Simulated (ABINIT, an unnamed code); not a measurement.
# Au (Gold): electron-phonon coupling, part 2 of 7

Aim: phonons of metallic Au (Gold) and how strongly they couple to the electrons.

ABINIT 10.8.3; DFT PBE, scalar-relativistic, plane waves, PseudoDojo norm-conserving pseudopotentials.

So far. Step 3 (Relaxation): The volume changes by +6.4 % in this run and stands +6.4 % from the first cell. Step 4 (Self-consistent run for the response): The cell stands at -1.6 GPa: the relaxation ran with a smoothed and higher cutoff, and the difference is a stress of the finite basis. The relaxed cell has a = 4.155 Å (conventional setting).

The database entry behind the starting cell differs from later determinations by our own check (0.1 to 0.3 % short, probably kX units), so it need not match the best structure at ambient conditions.

## 5. Zone-centre response

At q = 0 one unit cell holds all displacements. The response is solved for single atoms along the cell's directions, and symmetry skips those that follow from others. The crystal is treated as a metal, which screens a static field, so no field response is asked.

Contents of dfpt_gamma.abi:

```

# common to the responses
getwfk_filepath "gso_WFK"
kptopt 2
nqpt 1
qpt 0.0 0.0 0.0
asr 0
chneut 0

# displacements
rfphon 1
rfatpol 1 1
rfdir 1 1 1
tolvrs 1.0d-10
prtwf 0
prtpot 1

# basis, mesh and filling
ecut 32.0
ngkpt 12 12 12
nshiftk 1
shiftk 0.0 0.0 0.0
istwfk *1
occopt 7
tsmear 0.01
nband 16
nstep 100
diemac 1000000.0
prtebands 0
prtgsr 0

# cell and atoms
acell 3*1.0 Angstrom
rprim 
    0.0 2.07764838 2.07764838
    2.07764838 0.0 2.07764838
    2.07764838 2.07764838 0.0
ntypat 1
znucl 79
natom 1
typat 1
xred 
    0.0 0.0 0.0
pp_dirpath "./pseudo"
pseudos "Au.upf"
```

Run with:

```sh
> OMP_NUM_THREADS=1 mpirun -n 16 abinit dfpt_gamma.abi > dfpt_gamma.log
```

Numbers of over 12 decimals in the logs are rounded to 6 here.

dfpt_gamma.abo, the main output file:

```text
[banners, grids, parts of the stress and lines that vanish by symmetry left out]
- input  file    -> dfpt_gamma.abi
- output file    -> dfpt_gamma.abo
- root for input  files -> dfpt_gammai
- root for output files -> dfpt_gammao

 Symmetries : space group Fm -3 m (#225); Bravais cF (face-center cubic)
================================================================================
 Values of the parameters that define the memory need of the present run (RF).
     intxc =       0      iscf =       7    lmnmax =       7     lnmax =       7
     mgfft =      30  mpssoang =       4    mqgrid =    3001     natom =       1
  nloc_mem =       1    nspden =       1   nspinor =       1    nsppol =       1
      nsym =      48    n1xccc =    2501    ntypat =       1    occopt =       7
   xclevel =       2
-    mband =          16        mffmem =           1         mkmem =          55
-   mkqmem =          55        mk1mem =          55           mpw =        1063
      nfft =       27000          nkpt =         868
- my_mband =          16
================================================================================
================================================================================

--------------------------------------------------------------------------------
------------- Echo of variables that govern the present computation ------------
--------------------------------------------------------------------------------
-
- outvars: echo of selected default values
-   iomode0 =  0 , fftalg0 =312 , wfoptalg0 =  0
-
- outvars: echo of global parameters not present in the input file
-  max_nthreads =    1
-
 -outvars: echo values of preprocessed input variables --------
            acell      1.8897261259E+00  1.8897261259E+00  1.8897261259E+00 Bohr
              amu      1.96966540E+02
              asr           0
           chneut           0
             ecut      3.20000000E+01 Hartree
-          fftalg         312
           istwfk        1    0    0    0    0    0    1    0    0    0
                         0    0    0    0    0    0    0    0    0    0
                         0    0    0    0    0    0    0    0    0    0
                         0    0    0    0    0    0    0    0    0    0
                         0    0    0    0    0    0    0    0    0    0
                       outvar_i_n : Printing only first  50 k-points.
              ixc     -101130
              kpt      0.00000000E+00  0.00000000E+00  0.00000000E+00
                       8.33333333E-02  0.00000000E+00  0.00000000E+00
                       1.66666667E-01  0.00000000E+00  0.00000000E+00
                       2.50000000E-01  0.00000000E+00  0.00000000E+00
                       [...]
                       outvar_i_n : Printing only first  50 k-points.
           kptopt           2
         kptrlatt       12    0    0      0   12    0      0    0   12
          kptrlen      6.66295931E+01
P           mkmem          55
P          mkqmem          55
P          mk1mem          55
            natom           1
            nband          16
           nbdbuf           2
            ngfft          30      30      30
             nkpt         868
             nqpt           1
            nstep         100
             nsym          48
           ntypat           1
              occ      2.000000  2.000000  2.000000  2.000000  2.000000  2.000000
                       2.000000  2.000000  2.000000  1.000000  0.000000  0.000000
                       0.000000  0.000000  0.000000  0.000000
                       2.000000  2.000000  2.000000  2.000000  2.000000  2.000000
                       [...]
                       prtocc : prtvol=0, do not print more k-points.
           occopt           7
        optdriver           1
        prtebands           0
           prtgsr           0
           prtpot           1
            prtwf           0
           rfphon           1
            rprim      0.0000000000E+00  2.0776483800E+00  2.0776483800E+00
                       2.0776483800E+00  0.0000000000E+00  2.0776483800E+00
                       2.0776483800E+00  2.0776483800E+00  0.0000000000E+00
          spgroup         225
           symrel      1  0  0   0  1  0   0  0  1      -1  0  0   0 -1  0   0  0 -1
                       0 -1  1   0 -1  0   1 -1  0       0  1 -1   0  1  0  -1  1  0
                      -1  0  0  -1  0  1  -1  1  0       1  0  0   1  0 -1   1 -1  0
                       0  1 -1   1  0 -1   0  0 -1       0 -1  1  -1  0  1   0  0  1
                       [...]
           tolvrs      1.00000000E-10
            typat      1
              wtk        0.00058    0.00116    0.00116    0.00116    0.00116    0.00116
                         0.00058    0.00116    0.00116    0.00116    0.00116    0.00116
                         0.00116    0.00116    0.00116    0.00116    0.00116    0.00116
                         0.00116    0.00116    0.00116    0.00116    0.00116    0.00116
                       [...]
                       outvars : Printing only first  50 k-points.
            znucl       79.00000

================================================================================

 chkinp: Checking input parameters for consistency.

================================================================================
== DATASET  1 ==================================================================
-   mpi_nproc: 16, omp_nthreads: 1 (-1 if OMP is not activated)

--- !DatasetInfo
iteration_state: {dtset: 1, }
dimensions: {natom: 1, nkpt: 868, mband: 16, nsppol: 1, nspinor: 1, nspden: 1, mpw: 1063, }
cutoff_energies: {ecut:  32.0, pawecutdg:  -1.0, }
electrons: {nelect:   1.90000000E+01, charge:   0.00000000E+00, occopt:   7.00000000E+00, tsmear:   1.00000000E-02, }
meta: {optdriver: 1, rfphon: 1, }
...

 mkfilename: getwfk from: gso_WFK

 Real(R)+Recip(G) space primitive vectors, cartesian coordinates (Bohr,Bohr^-1):
 R(1)=  0.0000000  3.9261864  3.9261864  G(1)= -0.1273500  0.1273500  0.1273500
 R(2)=  3.9261864  0.0000000  3.9261864  G(2)=  0.1273500 -0.1273500  0.1273500
 R(3)=  3.9261864  3.9261864  0.0000000  G(3)=  0.1273500  0.1273500 -0.1273500
 Unit cell volume ucvol=  1.2104386E+02 bohr^3
 Angles (23,13,12)=  6.00000000E+01  6.00000000E+01  6.00000000E+01 degrees
 setup1 : take into account q-point for computing boxcut.

 getcut: wavevector=  0.0000  0.0000  0.0000  ngfft=  30  30  30
         ecut(hartree)=     32.000   => boxcut(ratio)=   2.12411

--- Pseudopotential description ------------------------------------------------
- pspini: atom type   1  psp file is ./pseudo/Au.upf

   6.12448423E+02                                ecore*ucvol(ha*bohr**3)
--------------------------------------------------------------------------------

 ==>  initialize data related to q vector <==

 The list of irreducible perturbations for this q vector is:
    1)    idir= 1    ipert=   1

================================================================================

 The perturbation idir=   2  ipert=   1 is
 symmetric of a previously calculated perturbation.
 So, its SCF calculation is not needed.

 The perturbation idir=   3  ipert=   1 is
 symmetric of a previously calculated perturbation.
 So, its SCF calculation is not needed.

--------------------------------------------------------------------------------
 Perturbation wavevector (in red.coord.)   0.000000  0.000000  0.000000
 Perturbation : displacement of atom   1   along direction   1
 Found     4 symmetries that leave the perturbation invariant.
 symkpt : the number of k-points, thanks to the symmetries,
 is reduced to   280 .

--------------------------------------------------------------------------------

--------------------------------------------------------------------------------

 dfpt_looppert : total number of electrons, from k and k+q
  fully or partially occupied states are    1.900000E+01 and    1.900000E+01.
 Initialisation of the first-order wave-functions :
  ireadwf=   0

--- !BeginCycle
iteration_state: {dtset: 1, }
solver: {iscf: 7, nstep: 100, nline: 4, wfoptalg: 0, }
tolerances: {tolvrs: 1.00E-10, }
...

     iter   2DEtotal(Ha)        deltaE(Ha) residm    vres2
-ETOT  1  0.989720     -3.872E+03 8.876E+00 4.669E+02
 ETOT  2  2.24916320686930E-02 -9.672E-01 6.153E-02 4.585E+01
 ETOT  3  1.42837437141452E-03 -2.106E-02 8.951E-05 2.862E-01
 ETOT  4  1.30007360866102E-03 -1.283E-04 4.465E-06 1.297E-02
 ETOT  5  1.29534936257869E-03 -4.724E-06 6.623E-08 2.390E-04
 ETOT  6  1.29527713414745E-03 -7.223E-08 8.037E-09 4.055E-06
 ETOT  7  1.29527646157612E-03 -6.726E-10 2.090E-10 3.544E-07
 ETOT  8  1.29527616144287E-03 -3.001E-10 1.426E-11 2.412E-08
 ETOT  9  1.29527622601699E-03  6.457E-11 5.026E-13 2.325E-12

 At SCF step    9       vres2   =  2.32E-12 < tolvrs=  1.00E-10 =>converged.
================================================================================

 ----iterations are completed or convergence reached----

 Mean square residual over all n,k,spin=   22.421E-16; max=  50.264E-14

 Thirteen components of 2nd-order total energy (hartree) are
 1,2,3: 0th-order hamiltonian combined with 1st-order wavefunctions
     kin0=   3.67018210E+03 eigvalue=   1.30111977E+02  local=  -2.05814437E+03
 4,5,6: 1st-order hamiltonian combined with 1st and 0th-order wfs
 loc psp =  -5.56432363E+03  Hartree=   1.41548973E+03     xc=  -2.29981606E+02
 note that "loc psp" includes a xc core correction that could be resolved
 7,8,9: eventually, occupation + non-local contributions
    edocc=   2.80037190E+02     enl0=   6.64975222E+02   enl1=  -2.18101685E+03
 1-9 gives the relaxation energy (to be shifted if some occ is /=2.0)
   erelax=  -3.87267024E+03
 10,11,12 Non-relaxation  contributions : frozen-wavefunctions and Ewald
 fr.local=   2.75400874E+03 fr.nonlo=   1.09050927E+03  Ewald=   0.00000000E+00
 13,14 Frozen wf xc core corrections (1) and (2)
 frxc 1  =  -3.83948795E+02  frxc 2 =   4.12102318E+02
 Resulting in :
 2DEtotal=    0.1295276226E-02 Ha. Also 2DEtotal=    0.352462616938E-01 eV
    (2DErelax=   -3.8726702387E+03 Ha. 2DEnonrelax=    3.8726715339E+03 Ha)
    (  non-var. 2DEtotal :    1.2949782819E-03 Ha)

================================================================================

 ---- first-order wavefunction calculations are completed ----

 ==> Compute Derivative Database <==

  2nd-order matrix (non-cartesian coordinates, masses not included,
   asr not included )
     j1       j2             matrix element
  dir pert dir pert     real part     imaginary part

   1    1   1    1         0.0012949784         0.0000000000
   1    1   2    1         0.0006474892         0.0000000000
   1    1   3    1         0.0006474892         0.0000000000
   1    1   2    3         0.0000000000         0.0000000000
   1    1   3    3         0.0000000000         0.0000000000

   2    1   1    1         0.0006474892         0.0000000000
   2    1   2    1         0.0012949784         0.0000000000
   2    1   3    1         0.0006474892         0.0000000000
   2    1   1    3         0.0000000000         0.0000000000
   2    1   3    3         0.0000000000         0.0000000000

   3    1   1    1         0.0006474892         0.0000000000
   3    1   2    1         0.0006474892         0.0000000000
   3    1   3    1         0.0012949784         0.0000000000
   3    1   1    3         0.0000000000         0.0000000000
   3    1   2    3         0.0000000000         0.0000000000

   1    3   2    1         0.0000000000         0.0000000000
   1    3   3    1         0.0000000000         0.0000000000

   2    3   1    1         0.0000000000         0.0000000000
   2    3   3    1         0.0000000000         0.0000000000

   3    3   1    1         0.0000000000         0.0000000000
   3    3   2    1         0.0000000000         0.0000000000

  Dynamical matrix, in cartesian coordinates,
   if specified in the inputs, asr has been imposed
     j1       j2             matrix element
  dir pert dir pert     real part    imaginary part

   1    1   1    1         0.0000420040         0.0000000000
   1    1   2    1        -0.0000000000         0.0000000000
   1    1   3    1         0.0000000000         0.0000000000

   2    1   1    1        -0.0000000000         0.0000000000
   2    1   2    1         0.0000420040         0.0000000000
   2    1   3    1         0.0000000000         0.0000000000

   3    1   1    1         0.0000000000         0.0000000000
   3    1   2    1         0.0000000000         0.0000000000
   3    1   3    1         0.0000420040         0.0000000000

  Phonon wavevector (reduced coordinates) :  0.00000  0.00000  0.00000
 Phonon energies in Hartree :
   1.081606E-05  1.081606E-05  1.081606E-05
 Phonon frequencies in cm-1    :
-  2.373851E+00  2.373851E+00  2.373851E+00

== END DATASET(S) ==============================================================
================================================================================

 -outvars: echo values of variables after computation
            acell      1.8897261259E+00  1.8897261259E+00  1.8897261259E+00 Bohr
           etotal      1.2952762260E-03
            fcart      0.0000000000E+00  0.0000000000E+00  0.0000000000E+00
           strten      0.0000000000E+00  0.0000000000E+00  0.0000000000E+00
================================================================================
```

With one atom there are acoustic modes alone, which should vanish; they come out at 2.37 cm⁻¹ in size, the error that the sum rule removes later.

[end of part 2 of 7]

[Host names and launcher messages were left out of these logs when they were recorded.]

[Logs are printed without paths, hosts, clocks, repeated set-up lines and the standing remarks that a program may print on its own settings, such as how far it seeks lower states.]

[Hosts, paths, dates, database ids (printed as entryN), source tags and the programs' standing remarks are cut or masked in the printed files.]
